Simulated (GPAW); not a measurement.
# In2O3 (R-3c): changed settings of a GW run in GPAW, part 2 of 2

A base run on In2O3 (R-3c), then changed inputs.

GPAW 26.7.0; LDA and many-body steps on it, plane waves. Known limits of the many-body steps: not at the basis limit; no spin-orbit coupling; coarse k mesh.

So far. Step 4 (Wider window of levels): Against G0W0 in GPAW (2×2×2 mesh, 150 bands, screening to 65 eV, Godby-Needs plasmon pole), the gap moves by +0.000 eV. Step 5 (Fit frequency of the plasmon pole): Against G0W0 in GPAW (2×2×2 mesh, 150 bands, screening to 65 eV, Godby-Needs plasmon pole), the gap moves by −0.010 eV.

**7. No empty band in the sums**

Level of this step: G0W0 on LDA, plane waves, PAW (GPAW).

Input file run.py:

```python
import json
import numpy as np
from gpaw.mpi import world
from gpaw.response.g0w0 import G0W0

gw = G0W0('full.gpw',
    filename='gw',
    kpts=[0],
    bands=(42, 46),
    ecut=65,
    nbands=44,
    integrate_gamma='WS',
    ppa=True)
gw.calculate()
res = {mode: {k: v for k, v in r.items() if k != 'sigma_eskwn'}
       for mode, r in gw.all_results.items()}

if world.rank == 0:
    with open('result.json', 'w') as f:
        json.dump(res, f, default=lambda x: x.tolist())
```

Command:

```bash
mpirun -n 4 gpaw python run.py
```

Numbers of over 12 decimals in the logs are rounded to 6 here.

The program printed:

```text
Using integrator: PointIntegrator
FrequencyGridDescriptor(from 0.000+0.000j to 0.000+27.211j eV, 2 points)
Nonperiodic BCs:  [False False False]
Using integrator: PointIntegrator
FrequencyGridDescriptor(from 0.000+0.000j to 0.000+27.211j eV, 2 points)
Nonperiodic BCs:  [False False False]
  ___  _ _ _
 |   || | | |
 | | || | | |
 |__ ||_____|
 |___|

BZ k-points: Symmetries present (total): 6

  [... matrices ...]
8 k-points: 2 x 2 x 2 Monkhorst-Pack grid + [1/4,1/4,1/4]
4 k-points in the irreducible part of the Brillouin zone
       k-points in crystal coordinates                weights
   0:     0.00000000    0.00000000    0.00000000          1/8
   1:     0.50000000    0.00000000    0.00000000          3/8
   2:     0.50000000    0.50000000    0.00000000          3/8
   3:     0.50000000    0.50000000    0.50000000          1/8

Distributing spins, k-points and bands (1 x 1 x 4) over 4 processes
Number of blocks: 1

Quasi particle states:
k-points (IBZ indices): [0]
Band range: (42, 46)
  [... matrices ...]
Computational parameters:
Plane wave cut-off: 65 eV
Number of bands: 44
Coulomb cutoff: None
Broadening: 0.1 eV

fxc modes: GW
Kernel: RPA
Using Godby-Needs plasmon-pole approximation:
  Fitting energy: i*E0, E0 = 1.000 Hartree
Summing all q:

Calculating screened Coulomb potential
No Coulomb truncation
FrequencyGridDescriptor(from 0.000+0.000j to 0.000+27.211j eV, 2 points)
Removing empty qpoint cache files...

Calculating chi0 body with:
    Ground state adapter containing:
    Number of spins: 1
    Number of kpoints: 8
    Number of irreducible kpoints: 4
    Number of completely occupied states: 44
    Number of partially occupied states: 44
    Occupied states memory: 28.785706 M / cpu

    Linear response parametrization:
    q_c: [0.0, 0.0, 0.0]
    Number of frequency points: 2
    Planewave cutoff: 65.0
    Number of bands: 44
    Number of planewaves: 157
    Broadening (eta): 1e-06
    comm.size: 4
    kncomm.size: 4
    blockcomm.size: 1

    Memory estimate of potentially large arrays:
        chi0_wGG: 0.752228 M / cpu
Integrating chi0 body.

Symmetries of q_c:
    Direct symmetries (Uq -> q): 6
    Indirect symmetries (TUq -> q): 0
In total 6 allowed symmetries.

  [... matrices ...]
4 groups of equivalent kpoints. 50.0% reduction.

Integral kind: response function
Integrating chi0 head and wings.

Symmetries of q_c:
    Direct symmetries (Uq -> q): 6
    Indirect symmetries (TUq -> q): 0
In total 6 allowed symmetries.

  [... matrices ...]
4 groups of equivalent kpoints. 50.0% reduction.

Integral kind: response function wings

Calculating chi0 body with:
    Ground state adapter containing:
    Number of spins: 1
    Number of kpoints: 8
    Number of irreducible kpoints: 4
    Number of completely occupied states: 44
    Number of partially occupied states: 44
    Occupied states memory: 28.785706 M / cpu

    Linear response parametrization:
[... the further q-points ...]

Results:
f:      Occupation numbers
eps:     KS-eigenvalues [eV]
vxc:     KS vxc [eV]
exx:     Exact exchange [eV]
sigma:   Self-energies [eV]
dsigma:  Self-energy derivatives
Z:       Renormalization factors
qp:      QP-energies [eV]

k-point 0 (0): (0.000, 0.000, 0.000)                GW
band       f     eps     vxc     exx   sigma  dsigma       Z      qp
                                                                   GW
  42   1.000   5.261 -22.873 -27.682     nan     nan     nan     nan
  43   1.000   5.261 -22.873 -27.682     nan     nan     nan     nan
  44   0.000   6.478 -16.748 -12.293     nan     nan     nan     nan
  45   0.000  10.692 -14.845  -9.262     nan     nan     nan     nan
```

Elapsed: 5.8 s, on 4 MPI ranks of Arm Neoverse V2, shared host; peak memory 1.2 GiB; 23 s of CPU time.

The run ended normally, though the input holds a fault or crude settings.

The fault put into this input: no empty band in the sums.

**8. Response cutoff of 2 eV**

Edit run.py of step 7 so:

```diff
@@ -9,4 +9,4 @@
     bands=(42, 46),
-    ecut=65,
-    nbands=44,
+    ecut=2,
+    nbands=64,
     integrate_gamma='WS',
```

Command:

```bash
mpirun -n 4 gpaw python run.py
```

The program printed:

```text
Using integrator: PointIntegrator
FrequencyGridDescriptor(from 0.000+0.000j to 0.000+27.211j eV, 2 points)
Nonperiodic BCs:  [False False False]
Using integrator: PointIntegrator
FrequencyGridDescriptor(from 0.000+0.000j to 0.000+27.211j eV, 2 points)
Nonperiodic BCs:  [False False False]
  ___  _ _ _
 |   || | | |
 | | || | | |
 |__ ||_____|
 |___|

BZ k-points: Symmetries present (total): 6

  [... matrices ...]
8 k-points: 2 x 2 x 2 Monkhorst-Pack grid + [1/4,1/4,1/4]
4 k-points in the irreducible part of the Brillouin zone
       k-points in crystal coordinates                weights
   0:     0.00000000    0.00000000    0.00000000          1/8
   1:     0.50000000    0.00000000    0.00000000          3/8
   2:     0.50000000    0.50000000    0.00000000          3/8
   3:     0.50000000    0.50000000    0.50000000          1/8

Distributing spins, k-points and bands (1 x 1 x 4) over 4 processes
Number of blocks: 1

Quasi particle states:
k-points (IBZ indices): [0]
Band range: (42, 46)
  [... matrices ...]
Computational parameters:
Plane wave cut-off: 2 eV
Number of bands: 64
Coulomb cutoff: None
Broadening: 0.1 eV

fxc modes: GW
Kernel: RPA
Using Godby-Needs plasmon-pole approximation:
  Fitting energy: i*E0, E0 = 1.000 Hartree
Summing all q:

Calculating screened Coulomb potential
No Coulomb truncation
FrequencyGridDescriptor(from 0.000+0.000j to 0.000+27.211j eV, 2 points)
Removing empty qpoint cache files...

Calculating chi0 body with:
    Ground state adapter containing:
    Number of spins: 1
    Number of kpoints: 8
    Number of irreducible kpoints: 4
    Number of completely occupied states: 44
    Number of partially occupied states: 44
    Occupied states memory: 28.785706 M / cpu

    Linear response parametrization:
    q_c: [0.0, 0.0, 0.0]
    Number of frequency points: 2
    Planewave cutoff: 2.0
    Number of bands: 64
    Number of planewaves: 1
    Broadening (eta): 1e-06
    comm.size: 4
    kncomm.size: 4
    blockcomm.size: 1

    Memory estimate of potentially large arrays:
        chi0_wGG: 3.0517578125e-05 M / cpu
Integrating chi0 body.

Symmetries of q_c:
    Direct symmetries (Uq -> q): 6
    Indirect symmetries (TUq -> q): 0
In total 6 allowed symmetries.

  [... matrices ...]
4 groups of equivalent kpoints. 50.0% reduction.

Integral kind: response function
Integrating chi0 head and wings.

Symmetries of q_c:
    Direct symmetries (Uq -> q): 6
    Indirect symmetries (TUq -> q): 0
In total 6 allowed symmetries.

  [... matrices ...]
4 groups of equivalent kpoints. 50.0% reduction.

Integral kind: response function wings

Calculating chi0 body with:
    Ground state adapter containing:
    Number of spins: 1
    Number of kpoints: 8
    Number of irreducible kpoints: 4
    Number of completely occupied states: 44
    Number of partially occupied states: 44
    Occupied states memory: 28.785706 M / cpu

    Linear response parametrization:
    q_c: [0.5, 0.0, 0.0]
    Number of frequency points: 2
    Planewave cutoff: 2.0
    Number of bands: 64
    Number of planewaves: 2
    Broadening (eta): 1e-06
    comm.size: 4
    kncomm.size: 4
    blockcomm.size: 1

    Memory estimate of potentially large arrays:
        chi0_wGG: 0.00012207 M / cpu
Integrating chi0 body.

Symmetries of q_c:
    Direct symmetries (Uq -> q): 2
    Indirect symmetries (TUq -> q): 0
In total 2 allowed symmetries.

  [... matrices ...]
8 groups of equivalent kpoints. 0.0% reduction.

Integral kind: response function

[... 1 further calls ...]

--- the script ended with ---
ValueError: zero-size array to reduction operation maximum which has no identity
```

Run time: 16 s. Hardware: 4 MPI ranks; peak memory 1.3 GiB.

The run stopped with an error after 16 s.

The program's words: ValueError: zero-size array to reduction operation maximum which has no identity

The fault put into this input: response cutoff of 2 eV.

**9. The runs together**

Times are wall times on 4 MPI ranks of Arm Neoverse V2, shared host, good to a factor of about two.

```tsv
run	mesh	bands	screening cutoff (eV)	DFT gap (eV)	gap on the mesh (eV)	direct (eV)	time
base	2×2×2	150	65	1.217	2.327	2.327	29 s
fewer bands	2×2×2	64	65	1.217	2.884	2.884	10 s
wider window of levels	2×2×2	150	65	1.217	2.327	2.327	32 s
fit frequency of the plasmon pole	2×2×2	150	65	1.217	2.317	2.317	29 s
low response cutoff	2×2×2	150	30	1.217	2.449	2.449	26 s
```

**10. What came out**

- base: 2.327 eV
- fewer bands: 2.884 eV
- wider window of levels: 2.327 eV
- fit frequency of the plasmon pole: 2.317 eV
- low response cutoff: 2.449 eV
- known limits: not at the basis limit; no spin-orbit coupling; coarse k mesh

What this shows: Fewer bands: +0.557 eV against base (keys changed: nbands). Wider window of levels: no change against base (keys changed: bands). Fit frequency of the plasmon pole: −0.010 eV against base (keys changed: E0). Low response cutoff: +0.122 eV against base (keys changed: ecut_chi). Bands and cutoff are finite, so the gap is not at the basis limit. The miss can reach some tenths of an eV and take either sign; the mesh is an error of its own. These stock PAW sets were not made for GW. In the G0W0 runs levels were corrected at 1 k point alone, so a gap called «on the mesh» is the least over those, and an edge elsewhere would be missed. The 2×2×2 mesh is coarse for this cell, which bears on the long-range parts of exchange and screening. The many-body steps are scalar-relativistic: spin-orbit coupling is not in them.

[Paths, hosts, dates, memory and timing lines, banners, echoed tables and standing remarks are left out of the program output.]

[Logs are printed without paths, hosts, clocks, repeated set-up lines and the standing remarks that a program may print on its own settings, such as how far it seeks lower states.]

[Runs of the session that timed out or met a known fault of the program may be left out.]

[Hosts, paths, dates, database ids (printed as entryN), source tags and the programs' standing remarks are cut or masked in the printed files.]
